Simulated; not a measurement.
# Effective band structure of SrAlSi with a Si vacancy, part 2 of 2

Aim: the bands of SrAlSi with a Si vacancy unfolded onto the small cell's zone, to see what the defect does to them.

DFT, PBEsol, plane-wave PAW, default files, scalar-relativistic.

So far. Step 2 (The host crystal): The run ends at a pressure of -1.34 GPa.

## (4) Unfolding onto the small cell (continued)

Shapes are the site's partial DOS without matrix elements, which overweights lines from ligand s bands. Emission peaks, by row:

| line | energy (eV) | height (%) |
| --- | --- | --- |
| Si K-beta | -5.25 | 35.49 |
| Si K-beta | -1.65 | 100 |
| Si K-beta, E along x | -8.05 | 6.182 |
| Si K-beta, E along x | -5.25 | 52.15 |
| Si K-beta, E along x | -2.25 | 67.76 |
| Si K-beta, E along y | -8.05 | 6.279 |
| Si K-beta, E along y | -5.25 | 51.48 |
| Si K-beta, E along y | -2.2 | 71.42 |
| Si K-beta, E along y | -0.45 | 21.19 |
| Si K-beta, E along z | -1.6 | 176 |
| Si L2,3 | -7.8 | 100 |
| Si L2,3 | -4.8 | 8.426 |
| Si L2,3 | -3.45 | 7.204 |
| Si L2,3 | -2.5 | 5.606 |
| Si L2,3 | -0.4 | 5.908 |
| Al K-beta | -17.3 | 10.88 |
| Al K-beta | -7.85 | 41.28 |
| Al K-beta | -1.65 | 100 |
| Al K-beta | -0.5 | 95.64 |
| Al K-beta, E along x | -17.3 | 9.196 |
| Al K-beta, E along x | -7.85 | 61.33 |
| Al K-beta, E along x | -2.05 | 86.18 |
| Al K-beta, E along x | -0.4 | 38.23 |
| Al K-beta, E along y | -17.3 | 9.246 |
| Al K-beta, E along y | -7.85 | 61.52 |
| Al K-beta, E along y | -2.15 | 88.35 |
| Al K-beta, E along y | -0.4 | 42.53 |
| Al K-beta, E along z | -17.35 | 14.2 |
| Al K-beta, E along z | -1.55 | 133.1 |
| Al K-beta, E along z | -0.55 | 207.9 |
| Al L2,3 | -8.5 | 43.68 |
| Al L2,3 | -5.4 | 100 |
| Al L2,3 | -3.4 | 20.28 |
| Al L2,3 | -2.5 | 18.93 |
| Al L2,3 | -0.35 | 33.99 |

Table of broadened DOS, unweighted empty DOS by E, zero at the Fermi level; read off at these points:

| E (eV) | broadened DOS, unweighted empty DOS (states/eV/cell) |
| --- | --- |
| -0.93 | 9.7e-5 |
| -0.72 | 0.00441 |
| -0.62 | 0.0218 |
| -0.42 | 0.289 |
| -0.23 | 1.76 |
| -0.12 | 3.30 |
| -0.03 | 5.24 |
| 0.07 | 7.14 |
| 0.28 | 9.37 |
| 0.38 | 9.67 |
| 0.57 | 9.68 |
| 0.78 | 9.23 |
| 0.88 | 8.98 |
| 1.07 | 9.16 |
| 1.27 | 10.2 |
| 1.38 | 10.9 |
| 1.57 | 12.5 |
| 1.77 | 13.7 |
| 1.88 | 13.7 |
| 2.08 | 13.0 |
| 2.27 | 13.3 |
| 2.38 | 14.0 |
| 2.58 | 15.4 |

Recipe: projected DOS times atomic cross section and asymmetry factor (linear light, 54.7° from the polarisation), occupied states only, Fermi edge at 20 K, a Lorentzian width of 0.05 eV growing by 0 eV per eV of binding energy, and a resolution of 0.35 eV. Curves are cut 10 eV under the photon energy, above any shell that the free atom's threshold puts out of reach, or at the lower edge of the window: 11.2 eV at 21.2 eV, 19.2 eV at 150 eV, 19.2 eV at 1486.7 eV and 19.2 eV at 5950 eV. A star in tables and legends marks shells that hold the states left over by the projection (2.1 % of the filled ones), a stand-in for orbitals that the files don't project on. Matrix elements of the solid and inelastic losses aren't modelled, nor non-dipole terms, which matter above 3 keV.

Share of each shell in the spectrum's area (%), by photon energy:

| shell | 21.2 eV | 150 eV | 1486.7 eV | 5950 eV |
| --- | --- | --- | --- | --- |
| Al 3s | 9.8 | 6.1 | 3.3 | 3.0 |
| Al 3p | 9.8 | 9.0 | 0.8 | 0.2 |
| Si 3s | 8.4 | 9.1 | 5.1 | 5.1 |
| Si 3p | 25.7 | 20.4 | 2.3 | 0.6 |
| Sr 4p | 0.0 | 53.2 | 87.3 | 89.7 |
| Sr 4d* | 45.1 | 1.7 | 0.6 | 0.2 |

Cross sections used, in Mb an electron:

| shell | 21.2 eV | 150 eV | 1486.7 eV | 5950 eV |
| --- | --- | --- | --- | --- |
| Al 3s | 0.15 | 0.028 | 3.5e-4 | 1.0e-5 |
| Al 3p | 0.070 | 0.018 | 4.0e-5 | 3.1e-7 |
| Si 3s | 0.13 | 0.041 | 5.3e-4 | 1.6e-5 |
| Si 3p | 0.15 | 0.034 | 8.8e-5 | 7.5e-7 |
| Sr 4p | - | 0.046 | 0.0018 | 5.6e-5 |
| Sr 4d* | 2.5 | 0.028 | 2.4e-4 | 1.8e-6 |

States with weight above 0.08 nearest the zero at Γ of the zone, within the window kept, -9.0 to 3.5 eV (levels that the program groups as degenerate share a row):

| E (eV) | weight, total |
| --- | --- |
| -1.66 | 0.34 |
| -1.49 | 0.75 |
| -1.43 | 0.45 |
| -0.46 | 0.09 |
| -0.42 | 0.29 |
| -0.15 | 0.73 |
| -0.08 | 0.53 |
| 0.08 | 0.46 |
| 1.34 | 0.72 |
| 2.07 | 0.11 |

States with weight above 0.08 nearest the zero at K of the zone, within the window kept, -9.0 to 3.5 eV (levels that the program groups as degenerate share a row):

| E (eV) | weight, total |
| --- | --- |
| -1.03 | 0.49 |
| -0.80 | 0.14 |
| 0.04 | 0.21 |
| 0.15 | 0.91 |
| 1.79 | 0.13 |
| 2.19 | 0.42 |
| 2.53 | 0.30 |
| 2.70 | 0.78 |
| 2.90 | 0.10 |
| 3.15 | 0.09 |

States with weight above 0.08 nearest the zero at A of the zone, within the window kept, -9.0 to 3.5 eV (levels that the program groups as degenerate share a row):

| E (eV) | weight, total |
| --- | --- |
| -1.88 | 0.09 |
| -1.61 | 0.24 |
| -1.48 | 0.31 |
| -0.06 | 0.58 |
| 0.13 | 0.48 |
| 1.05 | 0.16 |
| 1.30 | 0.19 |
| 1.56 | 0.88 |
| 1.56 | 0.89 |
| 1.85 | 0.48 |

The largest force component on a free atom is 0.027 eV/Å, so the atoms are at rest for these settings too. At the Fermi level the DOS is 11.21 states/eV a cell.

## (5) Summary of results

* least gap of the main run, on its meshes and path: under 0.05 eV or none
* weight of the stored levels near the edges (6 eV each way at most) held by levels of under half a state: 62 %, in 29.3 levels a point
* strongest listed peak within 13 eV of the zero, at 1486.7 eV: 7.8 eV binding, mostly Si 3s
* strongest listed peak within 13 eV of the zero, at 21.2 eV: 0.3 eV binding, mostly Sr 4d*

In SrAlSi with a Si vacancy, 12 % of the unfolded weight of the stored levels near the edges (6 eV each way at most) lies in levels of weight 0.8 or more, which follow one band of the small cell, and 62 % in levels under 0.5 (counting the strongest levels, 40 or so a point); close or degenerate levels can share a band's weight without a visible splitting, and the cell has no clear gap on its mesh. At 21.2 eV the valence spectrum has its highest listed peaks within 10.8 eV at 0.3 eV (Sr 4d*), 1.5 eV (mixed, Sr 4d* leading) and 5.4 eV (mixed, Si 3p leading). At 1486.7 eV the valence spectrum has its highest listed peaks within 13 eV at 0.3 eV (mixed, Al 3s leading), 1.5 eV (Si 3p), 2.5 eV (mixed, Si 3p leading), 5.4 eV (Al 3s) and 7.8 eV (Si 3s), and the deeper Sr 4p line at 17.3 eV is higher still (without the spin–orbit splitting that a measurement shows). The shell named is the one with most of the intensity, cross sections included, not always the one with most states there. The structure comes from a computed Materials Project entry, not from a measurement. Point labels of the unfolded spectra are those of the small cell's ideal zone; band tables of other cells use their own zones, and a strained cell shifts the points a little. One cell of 23 atoms and one direction of each star were sampled; over many such cells the split levels would merge into broadened bands.

What the underlying runs cost (PBEsol, cutoff 420 eV), all on 2 threads of Arm Neoverse V2, shared host:

| run | formula | atoms | k-mesh | wall time |
| --- | --- | --- | --- | --- |
| SCF | SrAlSi | 3 | 6×6×6 | 1.5 s |
| relaxation of atoms | Sr8Al8Si7 | 23 | 4×4×4 | 2.3 min |
| SCF, states at listed k-points and DOS | Sr8Al8Si7 | 23 | 4×4×4 | 4.8 min |

[Hosts, paths, dates, database ids (printed as entryN), source tags and the programs' standing remarks are cut or masked in the printed files.]

[Maps of the electrostatic potential energy from the program leave out the sawtooth potential of an applied field or a dipole correction, so their vacuum need not be flat; work functions include it.]
